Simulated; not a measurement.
# NbC (Niobocarbide, Fm-3m) under biaxial strain in the (001) plane

Aim: how do the optical modes of NbC (Niobocarbide, Fm-3m) shift and split under this strain?

Calculated with an electronic-structure code; DFT PBEsol, scalar-relativistic, plane waves, PAW; PAW set soft_1.

Report form: the programs' logs are mostly left out.

## Step 1: The starting structure

Symmetry: Fm-3m, No. 225, cubic system. The conventional cell has a = 4.469 Å, b = 4.469 Å, c = 4.469 Å, α = 90.00°, β = 90.00°, γ = 90.00°. Nearest to C lie 6 Nb at 2.23 Å. Nearest to Nb lie 6 C at 2.23 Å. Farther neighbours are not listed.

## Step 2: Bringing the structure to rest

The cell and atoms are relaxed, since residual forces and stress would shift the frequencies.

Contents of input.yaml:

```yaml
crystal:
  lattice:
    - [0.0, 2.23455, 2.23455]
    - [2.23455, 0.0, 2.23455]
    - [2.23455, 2.23455, 0.0]
  atoms:
    - { symbol: C, position: [0.5, 0.5, 0.5] }
    - { symbol: Nb, position: [0.0, 0.0, 0.0] }
kpoints:
  mp_grid: { grid: [16, 16, 16] }
hamiltonian:
  xc: pbesol
  pseudopotentials: { kind: paw, paw: { folder: soft_1 }, xc_functional: pbe }
scf:
  occupations: { method: gaussian, width: 0.1 }
output:
  forces: true
  stress: true
  eigenvalues: true
  write_density: true
  write_potential: true
  elf: true
  volumetric_format: npy
relax:
  adjacent_minimum: "off"
  f_tol: 0.005
  max_steps: 80
  cell: { stress_tol: 0.05 }
```

On the command line:

```bash
$ dft run input.yaml --threads 4 --pin off --max-ram 10240MiB --backend cpu --events-out ev --progress --plain --runs-dir out
```

Elapsed: 4.5 s, on 4 threads of Arm Neoverse V2, shared host; peak memory 0.35 GiB.

The steps of the relaxation:

| step | energy less that of the first step (eV) | largest force component (eV/Å) | pressure (GPa) | volume (Å³) |
| --- | --- | --- | --- | --- |
| 1 | 0.0000 | 0.0000 | -4.03 | 22.32 |
| 2 | -0.0030 | 0.0000 | 2.20 | 21.88 |
| 3 | -0.0039 | 0.0000 | -0.04 | 22.03 |
| 4* | -0.0036 | 0.0000 | -0.06 | 22.03 |
| 5 | -0.0037 | 0.0000 | 0.00 | 22.03 |
| 6* | -0.0036 | 0.0000 | 0.00 | 22.03 |

Relaxation steps marked * repeat the geometry before them on a plane-wave basis chosen anew for their cell, so energy and pressure can jump there.

The run keeps the 48 symmetry operations that it works with, so distortions that break them were not tested.

| conventional cell, symmetrised | before | after | change |
| --- | --- | --- | --- |
| a (Å) | 4.469 | 4.450 | -0.4 % |
| b (Å) | 4.469 | 4.450 | -0.4 % |
| c (Å) | 4.469 | 4.450 | -0.4 % |
| volume (Å³/atom) | 11.16 | 11.01 | -1.3 % |

Final coordinates:

```
C Nb
1.0
     0.00000    2.22493    2.22493
     2.22493    0.00000    2.22493
     2.22493    2.22493    0.00000
C Nb
1 1
Cartesian
  2.2249 2.2249 2.2249
  0.0000 0.0000 0.0000
```

Numbers from this step:

* pressure: -7.86e-4 GPa
* volume per atom: 11.01 Å³
* gap on the k-mesh: 0 eV

Electrostatic potential energy in the ac plane of the conventional cell at fractional y = 0.000, with atoms of C and Nb within 0.2 Å of it. With pseudopotentials it is smooth inside the atoms' cores, unlike the true potential.

Ten even steps from '0' (-56 eV) to '9' (18 eV), each cell a mean:
```
01489621489630
23699966899853
67899999999986
99999988899999
89998644589998
36997310258984
03896200048961
14896300148962
68998532369996
99999866789999
88999999999998
45899988999864
02589843699731
00489610389620
```
Columns run along a (4.4 Å; values clipped at the 3rd and 97th percentile), rows up along c (4.4 Å), edges of the conventional cell, whose origin can differ from the input's. Atoms in or near the plane, at fractional coordinates: C at (0.50, 0.00), C at (0.00, 0.50), Nb at (0.00, 0.00), Nb at (0.50, 0.50).

Valence density in the ac plane of the conventional cell at fractional y = 0.000, with atoms of C and Nb within 0.2 Å of it. It is the smooth field of the valence electrons, not physical close to the nuclei.

Ten even steps from '0' (0.2 e/Å³) to '9' (5.0 e/Å³), each cell a mean:
```
98300122210169
74100112100036
11000000000001
00000000000000
10000134200001
22001489720012
22101799940022
22101699830012
21000367410011
00000011100000
00000000000000
42000011000013
97200122200148
99400222210179
```
Columns run along a (4.4 Å), rows up along c (4.4 Å), edges of the conventional cell, whose origin can differ from the input's. Atoms in or near the plane, at fractional coordinates: C at (0.50, 0.00), C at (0.00, 0.50), Nb at (0.00, 0.00), Nb at (0.50, 0.50).

ELF in the ac plane of the conventional cell at fractional y = 0.000, with atoms of C and Nb within 0.2 Å of it. It is the smooth field of the valence electrons, not physical close to the nuclei.

Ten even steps from '_' (0.10) to '@' (0.76), each cell a mean:
```
++@@##::##@@==::##@@--==@@**
@@%%==..**@@@@@@@@%%--::**@@
==--....==**####**++::..::==
------::....::::::....::----
@@@@##--..==####**::..++%%@@
**%%@@----%%@@%%@@**::**@@##
__**@@--==@@++::%%##::##@@::
::##@@--==@@**++@@##::##@@==
@@@@%%--::**@@@@%%==..**@@@@
##**++::..::====--....==**##
::::....::----------::....::
##**::..++%%@@@@@@##--..==##
%%@@**::**@@##**%%@@----%%@@
::%%##::##@@::__**@@--==@@++
```
Columns run along a (4.4 Å), rows up along c (4.4 Å), edges of the conventional cell, whose origin can differ from the input's. Atoms in or near the plane, at fractional coordinates: C at (0.50, 0.00), C at (0.00, 0.50), Nb at (0.00, 0.00), Nb at (0.50, 0.50).

In this step the volume went from 11.16 to 11.01 Å³/atom.

## Step 3: Tight relaxation

Phonons need small forces and stress, so the relaxation is finished with tight tolerances on 16×16×16 k points.

input.yaml, the sections that differ from step 2:

```yaml
crystal:
  lattice:
    - [0.0, 2.2249334336, 2.2249334336]
    - [2.2249334336, 0.0, 2.2249334336]
    - [2.2249334336, 2.2249334336, 0.0]
  atoms:
    - { symbol: C, position: [0.5, 0.5, 0.5] }
    - { symbol: Nb, position: [0.0, 0.0, 0.0] }
scf:
  occupations: { method: methfessel_paxton, width: 0.2 }
output:
  forces: true
  stress: true
  eigenvalues: true
relax:
  adjacent_minimum: "off"
  f_tol: 0.001
  max_steps: 60
  cell: { stress_tol: 0.01 }
# kpoints, hamiltonian: as in step 2
```

Run time: 2.4 s. Hardware: 4 threads; peak memory 0.35 GiB; 8.4 s of CPU time.

Little changed from the start: no atom moved by 0.005 Å and no cell edge by 0.1 %.

This step gave:

| Item | Value |
| --- | --- |
| pressure | 0.007286 GPa |

The forces vanish by symmetry and the pressure is 0.007 GPa, within the tolerances set. The cell now holds 11.01 Å³/atom.

## Step 4: Zone-centre response at rest

Phonons follow from the second derivative of the energy, found here by linear response.

The modes at rest are the reference of the series.

input.yaml, the sections that differ from step 3:

```yaml
crystal:
  lattice:
    - [0.0, 2.2248818831, 2.2248818831]
    - [2.2248818831, 0.0, 2.2248818831]
    - [2.2248818831, 2.2248818831, 0.0]
  atoms:
    - { symbol: C, position: [0.5, 0.5, 0.5] }
    - { symbol: Nb, position: [0.0, 0.0, 0.0] }
output:
  eigenvalues: true
phonons:
  method: dfpt
# kpoints, hamiltonian, scf: as in step 3
# relax: removed
```

Wall time 7.5 s (4 threads); peak memory 0.59 GiB.

Numbers from this step:

| Property | Result |
| --- | --- |
| sum-rule residual before enforcement | 1.53e-5 eV/Å² |
| point group | m-3m |
| highest optical mode at the zone centre (no LO-TO term) | 545.1 cm⁻¹ |
| lowest optical zone-centre mode | 545.1 cm⁻¹ |

Patterns of degenerate modes are one choice out of their space. Modes at Γ, with each element's share of the kinetic energy:

| mode | frequency (cm⁻¹) | symmetry | C % | Nb % |
| --- | --- | --- | --- | --- |
| 1 | 0.0 | acoustic | 11 | 89 |
| 2 | 0.0 | acoustic | 11 | 89 |
| 3 | 0.0 | acoustic | 11 | 89 |
| 4 | 545.1 | T1u | 89 | 11 |
| 5 | 545.1 | T1u | 89 | 11 |
| 6 | 545.1 | T1u | 89 | 11 |

Displacements in mode 6 (545.1 cm⁻¹), the largest set to 1:
```
C1   0.00  0.00  1.00
Nb2  0.00  0.00 -0.13
```

Before it was imposed, the acoustic sum rule was missed by 1.5e-5 eV/Å². Small misses are needed for a sound result but don't prove that mesh and cutoff are converged. The lowest optical mode is real, 545 cm⁻¹.

## Step 5: A member of the series: biaxial strain of +4 % in the (001) plane

The cell takes a biaxial strain of +4 % in the (001) plane. The strained lengths are held, while the rest of the cell and the atoms relax.

input.yaml, the sections that differ from step 4:

```yaml
crystal:
  lattice:
    - [0.0, 2.3138771584, 2.2030270424]
    - [2.3138771584, 0.0, 2.2030270424]
    - [2.3138771584, 2.3138771584, 0.0]
  atoms:
    - { symbol: C, position: [0.5, 0.5, 0.5] }
    - { symbol: Nb, position: [0.0, 0.0, 0.0] }
  conventional_axes: [[-1, 1, 1], [1, -1, 1], [1, 1, -1]]
output:
  forces: true
  stress: true
  eigenvalues: true
relax:
  adjacent_minimum: "off"
  f_tol: 0.001
  max_steps: 60
  cell: { stress_tol: 0.01, fix: [a, b, gamma] }
# kpoints, hamiltonian, scf: as in step 4
# phonons: removed
```

Elapsed: 9 s, on 4 threads; peak memory 0.43 GiB; 33 s of CPU time.

Relaxation path:

| step | energy less that of the first step (eV) | largest force component (eV/Å) | pressure (GPa) | volume (Å³) |
| --- | --- | --- | --- | --- |
| 1 | 0.0000 | 0.0000 | -17.58 | 23.59 |
| 2 | -0.0006 | 0.0000 | -16.45 | 23.50 |
| 3 | -0.0006 | 0.0000 | -16.58 | 23.51 |
| 4* | -0.0006 | 0.0000 | -16.58 | 23.51 |
| 5 | -0.0006 | 0.0000 | -16.58 | 23.51 |
| 6* | -0.0006 | 0.0000 | -16.58 | 23.51 |

Relaxation steps marked * repeat the geometry before them on a plane-wave basis chosen anew for their cell, so energy and pressure can jump there.

The run keeps the 16 symmetry operations that it works with, so distortions that break them were not tested.

| conventional cell, symmetrised | before | after | change |
| --- | --- | --- | --- |
| a (Å) | 3.272 | 3.272 | -0.0 % |
| b (Å) | 3.272 | 3.272 | -0.0 % |
| c (Å) | 4.406 | 4.391 | -0.3 % |
| volume (Å³/atom) | 11.80 | 11.76 | -0.3 % |

Final coordinates:

```
C Nb
1.0
     0.00000    2.31388    2.19574
     2.31388    0.00000    2.19574
     2.31388    2.31388    0.00000
C Nb
1 1
Cartesian
  2.3139 2.3139 2.1957
  0.0000 0.0000 0.0000
```

This step gave:

```yaml
pressure: -16.58 GPa
volume_per_atom: 11.76 Å³
```

The forces vanish by symmetry.

The cell shrank by 0.3 % in volume.

## Step 6: Modes of this member: biaxial strain of +4 % in the (001) plane

The zone-centre modes follow for biaxial strain of +4 % in the (001) plane.

input.yaml, the sections that differ from step 5:

```yaml
crystal:
  lattice:
    - [0.0, 2.3138771584, 2.1957383277]
    - [2.3138771584, 0.0, 2.1957383277]
    - [2.3138771584, 2.3138771584, 0.0]
  atoms:
    - { symbol: C, position: [0.5, 0.5, 0.5] }
    - { symbol: Nb, position: [0.0, 0.0, 0.0] }
output:
  eigenvalues: true
phonons:
  method: dfpt
# kpoints, hamiltonian, scf: as in step 5
# relax: removed
```

Elapsed: 18 s, on 4 threads; peak memory 0.82 GiB.

Numbers from this step:

| Item | Value |
| --- | --- |
| sum-rule residual before enforcement | 1.45e-4 eV/Å² |
| point group | 4/mmm |
| highest optical mode at the zone centre (no LO-TO term) | 575.2 cm⁻¹ |
| lowest optical zone-centre mode | 413.1 cm⁻¹ |

Patterns of degenerate modes are one choice out of their space. The modes at Γ (shares of kinetic energy by element, %):

| mode | frequency (cm⁻¹) | symmetry | C % | Nb % |
| --- | --- | --- | --- | --- |
| 1 | 0.0 | acoustic | 11 | 89 |
| 2 | 0.0 | acoustic | 11 | 89 |
| 3 | 0.0 | acoustic | 11 | 89 |
| 4 | 413.1 | Eu | 89 | 11 |
| 5 | 413.1 | Eu | 89 | 11 |
| 6 | 575.2 | A2u | 89 | 11 |

Displacements in mode 5 (413.1 cm⁻¹), the largest set to 1:
```
C1   0.00  1.00  0.00
Nb2  0.00 -0.13  0.00
```

Displacements in mode 6 (575.2 cm⁻¹), the largest set to 1:
```
C1   0.00  0.00  1.00
Nb2  0.00  0.00 -0.13
```

The lowest optical mode is real, 413 cm⁻¹, and the highest lies at 575.2 cm⁻¹.

For the highest optical mode at the zone centre (no LO-TO term), step 4 gave 545 cm⁻¹; this run, with strain 4 %, gives 575 cm⁻¹ (+6 %).

## Step 7: A member of the series: biaxial strain of -4 % in the (001) plane

The cell takes a biaxial strain of -4 % in the (001) plane. The strained lengths are held, while the rest of the cell and the atoms relax.

input.yaml, the sections that differ from step 6:

```yaml
crystal:
  lattice:
    - [0.0, 2.1358866079, 2.248332861]
    - [2.1358866079, 0.0, 2.248332861]
    - [2.1358866079, 2.1358866079, 0.0]
  atoms:
    - { symbol: C, position: [0.5, 0.5, 0.5] }
    - { symbol: Nb, position: [0.0, 0.0, 0.0] }
  conventional_axes: [[-1, 1, 1], [1, -1, 1], [1, 1, -1]]
output:
  forces: true
  stress: true
  eigenvalues: true
relax:
  adjacent_minimum: "off"
  f_tol: 0.001
  max_steps: 60
  cell: { stress_tol: 0.01, fix: [a, b, gamma] }
# kpoints, hamiltonian, scf: as in step 6
# phonons: removed
```

It took 5.1 s on 4 threads; peak memory 0.4 GiB; 19 s of CPU time.

The steps of the relaxation:

| step | energy less that of the first step (eV) | largest force component (eV/Å) | pressure (GPa) | volume (Å³) |
| --- | --- | --- | --- | --- |
| 1 | 0.0000 | 0.0000 | 28.46 | 20.51 |
| 2 | -0.0006 | 0.0000 | 26.94 | 20.60 |
| 3 | -0.0006 | 0.0000 | 27.05 | 20.60 |
| 4* | -0.0007 | 0.0000 | 27.06 | 20.60 |

Relaxation steps marked * repeat the geometry before them on a plane-wave basis chosen anew for their cell, so energy and pressure can jump there.

The run keeps the 16 symmetry operations that it works with, so distortions that break them were not tested.

| conventional cell, symmetrised | before | after | change |
| --- | --- | --- | --- |
| a (Å) | 3.021 | 3.021 | +0.0 % |
| b (Å) | 3.021 | 3.021 | +0.0 % |
| c (Å) | 4.497 | 4.515 | +0.4 % |
| volume (Å³/atom) | 10.26 | 10.30 | +0.4 % |

Final coordinates:

```
C Nb
1.0
     0.00000    2.13589    2.25745
     2.13589    0.00000    2.25745
     2.13589    2.13589    0.00000
C Nb
1 1
Direct
  0.50000 0.50000 0.50000
  0.00000 0.00000 0.00000
```

This step gave:

* pressure: 27.06 GPa
* volume per atom: 10.30 Å³

The forces vanish by symmetry.

The cell grew by 0.4 % in volume.

## Step 8: Modes of this member: biaxial strain of -4 % in the (001) plane

The zone-centre modes follow for biaxial strain of -4 % in the (001) plane.

input.yaml, the sections that differ from step 7:

```yaml
crystal:
  lattice:
    - [0.0, 2.1358866079, 2.2574542271]
    - [2.1358866079, 0.0, 2.2574542271]
    - [2.1358866079, 2.1358866079, 0.0]
  atoms:
    - { symbol: C, position: [0.5, 0.5, 0.5] }
    - { symbol: Nb, position: [0.0, 0.0, 0.0] }
output:
  eigenvalues: true
phonons:
  method: dfpt
# kpoints, hamiltonian, scf: as in step 7
# relax: removed
```

It took 17 s on 4 threads; peak memory 0.78 GiB; 63 s of CPU time.

Numbers from this step:

- sum-rule residual before enforcement: 9.52e-5 eV/Å²
- highest optical mode at the zone centre (no LO-TO term): 674.3 cm⁻¹
- lowest optical zone-centre mode: 468.9 cm⁻¹

Patterns of degenerate modes are one choice out of their space. The modes at Γ (shares of kinetic energy by element, %):

| mode | frequency (cm⁻¹) | symmetry | C % | Nb % |
| --- | --- | --- | --- | --- |
| 1 | 0.0 | acoustic | 11 | 89 |
| 2 | 0.0 | acoustic | 11 | 89 |
| 3 | 0.0 | acoustic | 11 | 89 |
| 4 | 468.9 | A2u | 89 | 11 |
| 5 | 674.3 | Eu | 89 | 11 |
| 6 | 674.3 | Eu | 89 | 11 |

The lowest optical mode is real, 469 cm⁻¹, and the highest lies at 674.3 cm⁻¹.

For the highest optical mode at the zone centre (no LO-TO term), step 4 gave 545 cm⁻¹; this run, with strain -4 %, gives 674 cm⁻¹ (+24 %).

## Step 9: The series together

The members are set side by side, also those not shown above.

Stress is positive in compression; energies are extrapolated to zero smearing, and E0 is that at rest; the edges not held and the atoms are relaxed in each cell; all runs use 16×16×16 k points and Methfessel-Paxton smearing of 0.2 eV. State of the crystal along the series:

| strain (%) | in-plane stress (GPa) | free strain along [001] (%) | E - E0 (meV/atom) |
| --- | --- | --- | --- |
| -4 | 40.58 | 1.464 | 101.9 |
| -3 | 28.78 | 1.054 | 55.43 |
| -2 | 18.14 | 0.6769 | 23.77 |
| -1 | 8.532 | 0.3355 | 5.711 |
| 0 | 0.007286 | 0 | 0 |
| 1 | -7.502 | -0.3332 | 5.268 |
| 2 | -14.12 | -0.6575 | 20.38 |
| 3 | -19.88 | -0.9823 | 44.28 |
| 4 | -24.87 | -1.31 | 75.84 |

Optical modes are counted from below at rest and tracked from member to member by their patterns, and modes that stay within 0.3 cm⁻¹ of each other stand once; labels, where given, are those at rest; the edges not held and the atoms are relaxed in each cell; all runs use 16×16×16 k points and Methfessel-Paxton smearing of 0.2 eV. Optical modes along the series:

| strain (%) | optical mode 1 T1u, doublet (cm⁻¹) | optical mode 2 T1u, singlet (cm⁻¹) |
| --- | --- | --- |
| -4 | 674.3 | 468.9 |
| -3 | 642.1 | 494.8 |
| -2 | 610 | 515.4 |
| -1 | 577.5 | 532.2 |
| 0 | 545.1 | 545.1 |
| 1 | 512.9 | 554.8 |
| 2 | 480.1 | 562.2 |
| 3 | 446.6 | 568.6 |
| 4 | 413.1 | 575.2 |

Value and slope at zero strain of a cubic (a lower polynomial where under five rows exist) through the rows within 2 % of rest. Slopes at rest:

| mode | frequency (cm⁻¹) | shift per percent of strain (cm⁻¹) | shift per GPa of compressive stress (cm⁻¹) |
| --- | --- | --- | --- |
| optical mode 1 T1u, doublet | 545.2 | -32.27 | 4.03 |
| optical mode 2 T1u, singlet | 545.1 | 11.19 | -1.4 |

## Step 10: Results

```
members                                                          : 9
highest optical mode at the zone centre (no LO-TO term), at rest : 545.1 cm⁻¹
biaxial modulus in the (001) plane                               : 800 GPa
optical mode 1 T1u, doublet, shift per percent                   : -32.27 cm⁻¹
optical mode 2 T1u, singlet, shift per percent                   : 11.19 cm⁻¹
```

The stress changes by 8.00 GPa for each percent, a biaxial modulus of 800 GPa in the (001) plane. For each percent the free edge responds with -0.33 %. The strain lowers the symmetry: the level at 545.1 cm⁻¹ splits, into 674.3 and 468.9 cm⁻¹ at -4 %. Within 2 % of rest optical mode 2 T1u, singlet bends away from a straight line, so a single slope holds only near rest. The fastest shift in the table of slopes is -32.3 cm⁻¹ for each percent (optical mode 1 T1u, doublet), or 4.0 cm⁻¹ for each GPa of compressive stress. For small strain, the measured shift of a line that Raman or infrared light can see, divided by its slope, estimates the stress, if the state of stress is of this kind. These are harmonic frequencies at zero temperature: anharmonic shifts, linewidths and thermal expansion are left out. With no gap, or one that is small against the smearing, the frequencies hang on the k mesh and the smearing, most of all near Kohn anomalies. The runs are without spin polarisation, although the cell has an odd electron count. The PAW files were made for PBE; the program adapts parts of them to the functional of the run, but their partial waves stay those of PBE, an approximation that was not tested in this session. Only the zone centre was solved, so an instability at another wavevector cannot show here.

[Logs are printed without paths, hosts, clocks, repeated set-up lines and the standing remarks that a program may print on its own settings, such as how far it seeks lower states.]

[Hosts, paths, dates, database ids (printed as entryN), source tags and the programs' standing remarks are cut or masked in the printed files.]
